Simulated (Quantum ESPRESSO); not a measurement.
# Collinear magnetic orders of KMnAs with Quantum ESPRESSO

Wanted: the moments of KMnAs and the energy of each order that was tried.

Method: PBE; plane waves with GBRV 1.5 PBE potentials, no spin-orbit coupling, in Quantum ESPRESSO 7.5.

This is a report of a sequence of runs, with most program output left out.

## (1) The starting structure

Symmetry: P4/nmm, No. 129, tetragonal system. The conventional cell has a = 4.372 Å, b = 4.372 Å, c = 7.975 Å, α = 90.00°, β = 90.00°, γ = 90.00°. K has 6 As at 3.40 to 4.13 Å and 4 Mn at 3.53 Å and 4 K at 3.94 Å nearest. Nearest to Mn lie 4 As at 2.58 Å and 4 Mn at 3.09 Å and 4 K at 3.53 Å. As has 4 Mn at 2.58 Å and 6 K at 3.40 to 4.13 Å and 4 As at 4.12 Å nearest. Farther neighbours are not listed.

Structure file:

```cif
data_structure
_symmetry_space_group_name_H-M 'P 1'
_symmetry_Int_Tables_number 1
_cell_length_a 4.3719
_cell_length_b 4.3719
_cell_length_c 7.9746
_cell_angle_alpha 90.000
_cell_angle_beta 90.000
_cell_angle_gamma 90.000
_cell_volume 152.42
loop_
_atom_site_label
_atom_site_type_symbol
_atom_site_fract_x
_atom_site_fract_y
_atom_site_fract_z
_atom_site_occupancy
K1 K 0.50000 0.00000 0.65286 1
K2 K 0.00000 0.50000 0.34714 1
Mn3 Mn 0.50000 0.50000 0.00000 1
Mn4 Mn 0.00000 0.00000 0.00000 1
As5 As 0.50000 0.00000 0.17073 1
As6 As 0.00000 0.50000 0.82927 1
```

The cell comes from Materials Project 2023-11-01, a database of computed structures, and need not be the stable phase.

## (2) Run 1 (ferro ++)

The signs are those of the starting moments on the seeded atoms, the atoms that are given a moment.

File pw.in:

```
&CONTROL
  calculation = 'scf'
  prefix = 'pwscf'
  outdir = './tmp'
  pseudo_dir = './pseudo'
  disk_io = 'nowf'
/
&SYSTEM
  ibrav = 0
  celldm(1) = 8
  nat = 6
  ntyp = 3
  ecutwfc = 40
  ecutrho = 280
  nbnd = 43
  occupations = 'smearing'
  smearing = 'fd'
  degauss = 0.00367493
  nspin = 2
  starting_magnetization(1) = 0
  starting_magnetization(2) = 0.2333
  starting_magnetization(3) = 0
/
&ELECTRONS
  conv_thr = 1.2d-08
  electron_maxstep = 150
  mixing_beta = 0.3
/
ATOMIC_SPECIES
K      39.0983 k_pbe_v1.4.uspp.F.UPF
Mn     54.9380 mn_pbe_v1.5.uspp.F.UPF
As     74.9216 as_pbe_v1.uspp.F.UPF
CELL_PARAMETERS alat
   1.0327039104112    0.0000000000000    0.0000000000000
   0.0000000000000    1.0327039104112    0.0000000000000
   0.0000000000000    0.0000000000000    1.8837335668688
ATOMIC_POSITIONS crystal
K       0.5000000000    0.0000000000    0.6528580000
K       0.0000000000    0.5000000000    0.3471420000
Mn      0.5000000000    0.5000000000    0.0000000000
Mn      0.0000000000    0.0000000000    0.0000000000
As      0.5000000000    0.0000000000    0.1707350000
As      0.0000000000    0.5000000000    0.8292650000
K_POINTS automatic
8 8 4 0 0 0
```

Command:

```sh
$ OMP_NUM_THREADS=1 mpirun -n 4 pw.x -nk 4 -in pw.in > pw.out
```

Elapsed: 2.7 min, on 4 MPI ranks of Arm Neoverse V1, shared host; peak memory 0.9 GiB.

Spin moment in the atom's sphere by atom:

```tsv
atom	spin moment in the atom's sphere (μB)
K1	0.04
K2	0.04
Mn3	3.67
Mn4	3.67
As5	-0.05
As6	-0.05
```

Read from the output:

```yaml
smearing_term_ts: 0.03127 eV
magnetization: 8.206 μB
absolute_magnetization: 8.537 μB
final_state: ferromagnetic
```

## (3) Run 2 (antiferro +−)

pw.in: that of step 2 with these lines changed.

```diff
@@ -11,6 +11,6 @@
   nat = 6
-  ntyp = 3
+  ntyp = 4
   ecutwfc = 40
   ecutrho = 280
-  nbnd = 43
+  nbnd = 39
   occupations = 'smearing'
@@ -21,3 +21,4 @@
   starting_magnetization(2) = 0.2333
-  starting_magnetization(3) = 0
+  starting_magnetization(3) = -0.2333
+  starting_magnetization(4) = 0
 /
@@ -30,3 +31,4 @@
 K      39.0983 k_pbe_v1.4.uspp.F.UPF
-Mn     54.9380 mn_pbe_v1.5.uspp.F.UPF
+Mn1    54.9380 mn_pbe_v1.5.uspp.F.UPF
+Mn2    54.9380 mn_pbe_v1.5.uspp.F.UPF
 As     74.9216 as_pbe_v1.uspp.F.UPF
@@ -39,4 +41,4 @@
 K       0.0000000000    0.5000000000    0.3471420000
-Mn      0.5000000000    0.5000000000    0.0000000000
-Mn      0.0000000000    0.0000000000    0.0000000000
+Mn1     0.5000000000    0.5000000000    0.0000000000
+Mn2     0.0000000000    0.0000000000    0.0000000000
 As      0.5000000000    0.0000000000    0.1707350000
```

Elapsed: 2.8 min, on 4 MPI ranks; peak memory 0.88 GiB; 11 min of CPU time.

Spin moment in the atom's sphere by atom:

```tsv
atom	spin moment in the atom's sphere (μB)
K1	0.00
K2	0.00
Mn3	3.71
Mn4	-3.71
As5	0.00
As6	0.00
```

Read from the output:

```yaml
smearing_term_ts: 4.93e-5 eV
magnetization: 0 μB
absolute_magnetization: 8.358 μB
final_state: antiferromagnetic
```

## (4) Run 3, typed as antiferro q=(0,1/2,0) +−+−

The cell is doubled to 12 atoms to hold this order. The wavevector q is in fractions of the reciprocal vectors of the crystal's primitive cell, as the cells of these inputs are built from it; moments change sign between cells as cos(2π q·R).

File pw.in:

```
&CONTROL
  calculation = 'scf'
  prefix = 'pwscf'
  outdir = './tmp'
  pseudo_dir = './pseudo'
  disk_io = 'nowf'
/
&SYSTEM
  ibrav = 0
  celldm(1) = 8
  nat = 12
  ntyp = 4
  ecutwfc = 40
  ecutrho = 280
  nbnd = 74
  occupations = 'smearing'
  smearing = 'fd'
  degauss = 0.00367493
  nspin = 2
  starting_magnetization(1) = 0
  starting_magnetization(2) = 0.2333
  starting_magnetization(3) = -0.2333
  starting_magnetization(4) = 0
/
&ELECTRONS
  conv_thr = 2.4d-08
  electron_maxstep = 150
  mixing_beta = 0.3
/
ATOMIC_SPECIES
K      39.0983 k_pbe_v1.4.uspp.F.UPF
Mn1    54.9380 mn_pbe_v1.5.uspp.F.UPF
Mn2    54.9380 mn_pbe_v1.5.uspp.F.UPF
As     74.9216 as_pbe_v1.uspp.F.UPF
CELL_PARAMETERS alat
   1.0327039104112    0.0000000000000    0.0000000000000
   0.0000000000000    2.0654078208223    0.0000000000000
   0.0000000000000    0.0000000000000    1.8837335668688
ATOMIC_POSITIONS crystal
K       0.5000000000    0.0000000000    0.6528580000
K       0.5000000000    0.5000000000    0.6528580000
K       0.0000000000    0.2500000000    0.3471420000
K       0.0000000000    0.7500000000    0.3471420000
Mn1     0.5000000000    0.2500000000    0.0000000000
Mn2     0.5000000000    0.7500000000    0.0000000000
Mn1     0.0000000000    0.0000000000    0.0000000000
Mn2     0.0000000000    0.5000000000    0.0000000000
As      0.5000000000    0.0000000000    0.1707350000
As      0.5000000000    0.5000000000    0.1707350000
As      0.0000000000    0.2500000000    0.8292650000
As      0.0000000000    0.7500000000    0.8292650000
K_POINTS automatic
8 4 4 0 0 0
```

Elapsed: 14 min, on 4 MPI ranks; peak memory 2.2 GiB.

Spin moment in the atom's sphere by atom:

```tsv
atom	spin moment in the atom's sphere (μB)
K1	0.00
K2	0.00
K3	0.00
K4	0.00
Mn5	3.77
Mn6	-3.77
Mn7	3.77
Mn8	-3.77
As9	0.00
As10	0.00
As11	0.00
As12	0.00
```

This step gave:

* smearing term TS: 0.02214 eV
* magnetization: 0 μB
* absolute magnetization: 17.14 μB
* final state: antiferromagnetic

## (5) Run 4 (antiferro q=(1/2,1/2,0) +−+−)

The cell is doubled to 12 atoms to hold this order.

File pw.in:

```
&CONTROL
  calculation = 'scf'
  prefix = 'pwscf'
  outdir = './tmp'
  pseudo_dir = './pseudo'
  disk_io = 'nowf'
/
&SYSTEM
  ibrav = 0
  celldm(1) = 8
  nat = 12
  ntyp = 4
  ecutwfc = 40
  ecutrho = 280
  nbnd = 74
  occupations = 'smearing'
  smearing = 'fd'
  degauss = 0.00367493
  nspin = 2
  starting_magnetization(1) = 0
  starting_magnetization(2) = 0.2333
  starting_magnetization(3) = -0.2333
  starting_magnetization(4) = 0
/
&ELECTRONS
  conv_thr = 2.4d-08
  electron_maxstep = 150
  mixing_beta = 0.3
/
ATOMIC_SPECIES
K      39.0983 k_pbe_v1.4.uspp.F.UPF
Mn1    54.9380 mn_pbe_v1.5.uspp.F.UPF
Mn2    54.9380 mn_pbe_v1.5.uspp.F.UPF
As     74.9216 as_pbe_v1.uspp.F.UPF
CELL_PARAMETERS alat
   2.0654078208223    0.0000000000000    0.0000000000000
   1.0327039104112    1.0327039104112    0.0000000000000
   0.0000000000000    0.0000000000000    1.8837335668688
ATOMIC_POSITIONS crystal
K       0.2500000000    0.0000000000    0.6528580000
K       0.7500000000    0.0000000000    0.6528580000
K       0.7500000000    0.5000000000    0.3471420000
K       0.2500000000    0.5000000000    0.3471420000
Mn1     0.0000000000    0.5000000000    0.0000000000
Mn2     0.5000000000    0.5000000000    0.0000000000
Mn1     0.0000000000    0.0000000000    0.0000000000
Mn2     0.5000000000    0.0000000000    0.0000000000
As      0.2500000000    0.0000000000    0.1707350000
As      0.7500000000    0.0000000000    0.1707350000
As      0.7500000000    0.5000000000    0.8292650000
As      0.2500000000    0.5000000000    0.8292650000
K_POINTS automatic
4 8 4 0 0 0
```

Run time: 11 min. Hardware: 4 MPI ranks; peak memory 2.1 GiB; 45 min of CPU time.

Read from the output:

```yaml
smearing_term_ts: 4.51e-4 eV
magnetization: 0 μB
absolute_magnetization: 16.66 μB
final_state: antiferromagnetic
largest_moment: 3.727 μB
```

## (6) Start 5: no spin polarisation

File pw.in:

```
&CONTROL
  calculation = 'scf'
  prefix = 'pwscf'
  outdir = './tmp'
  pseudo_dir = './pseudo'
  disk_io = 'nowf'
/
&SYSTEM
  ibrav = 0
  celldm(1) = 8
  nat = 6
  ntyp = 3
  ecutwfc = 40
  ecutrho = 280
  nbnd = 39
  occupations = 'smearing'
  smearing = 'fd'
  degauss = 0.00367493
/
&ELECTRONS
  conv_thr = 1.2d-08
  electron_maxstep = 150
  mixing_beta = 0.3
/
ATOMIC_SPECIES
K      39.0983 k_pbe_v1.4.uspp.F.UPF
Mn     54.9380 mn_pbe_v1.5.uspp.F.UPF
As     74.9216 as_pbe_v1.uspp.F.UPF
CELL_PARAMETERS alat
   1.0327039104112    0.0000000000000    0.0000000000000
   0.0000000000000    1.0327039104112    0.0000000000000
   0.0000000000000    0.0000000000000    1.8837335668688
ATOMIC_POSITIONS crystal
K       0.5000000000    0.0000000000    0.6528580000
K       0.0000000000    0.5000000000    0.3471420000
Mn      0.5000000000    0.5000000000    0.0000000000
Mn      0.0000000000    0.0000000000    0.0000000000
As      0.5000000000    0.0000000000    0.1707350000
As      0.0000000000    0.5000000000    0.8292650000
K_POINTS automatic
8 8 4 0 0 0
```

Run time: 86 s. Hardware: 4 MPI ranks; peak memory 0.69 GiB; 5.8 min of CPU time.

Numbers from this step:

| Item | Value |
| --- | --- |
| smearing term TS | 0.1039 eV |
| final state | non-magnetic (no spin polarisation) |

## (7) The states side by side

An order is kept where moments of 0.15 μB or more survive with the typed signs; meshes match where a doubled cell samples the same k points as the first cell.

Orders:

```tsv
start	final state	typed order kept	energy over the lowest (meV a seeded atom)	largest site moment (μB)	net moment (μB a cell of the first run)	mesh matched	CPU time (s)
ferro ++	ferromagnetic	yes	429.2	3.671	8.206	yes	637
antiferro +-	antiferromagnetic	yes	0	3.71	0	yes	677
antiferro q=(0,1/2,0) +-+-	antiferromagnetic	yes	199	3.766	0	yes	3471
antiferro q=(1/2,1/2,0) +-+-	antiferromagnetic	yes	131.1	3.727	0	yes	2685
no spin polarisation	non-magnetic	-	1357	0	0	yes	345.6
```

## (8) Results

```json
{
 "lowest state found": "antiferromagnetic (from antiferro +-)",
 "largest site moment": "3.71 μB",
 "next state with moments": "antiferromagnetic, 131 meV a seeded atom higher",
 "state without moments": "1357 meV a seeded atom higher"
}
```

In words: Only these 5 starts were compared; other wavevectors, canted and longer-period orders were not.

[Logs and program files are shortened in this print: banners, set-up blocks, solver, clock and traceback lines can be left out without a mark of their own.]

[Logs are printed without paths, hosts, clocks, repeated set-up lines and the standing remarks that a program may print on its own settings, such as how far it seeks lower states.]

[Hosts, paths, dates, database ids (printed as entryN), source tags and the programs' standing remarks are cut or masked in the printed files.]

[Where a cell is said to come from a database of computed structures, the database is the Materials Project.]
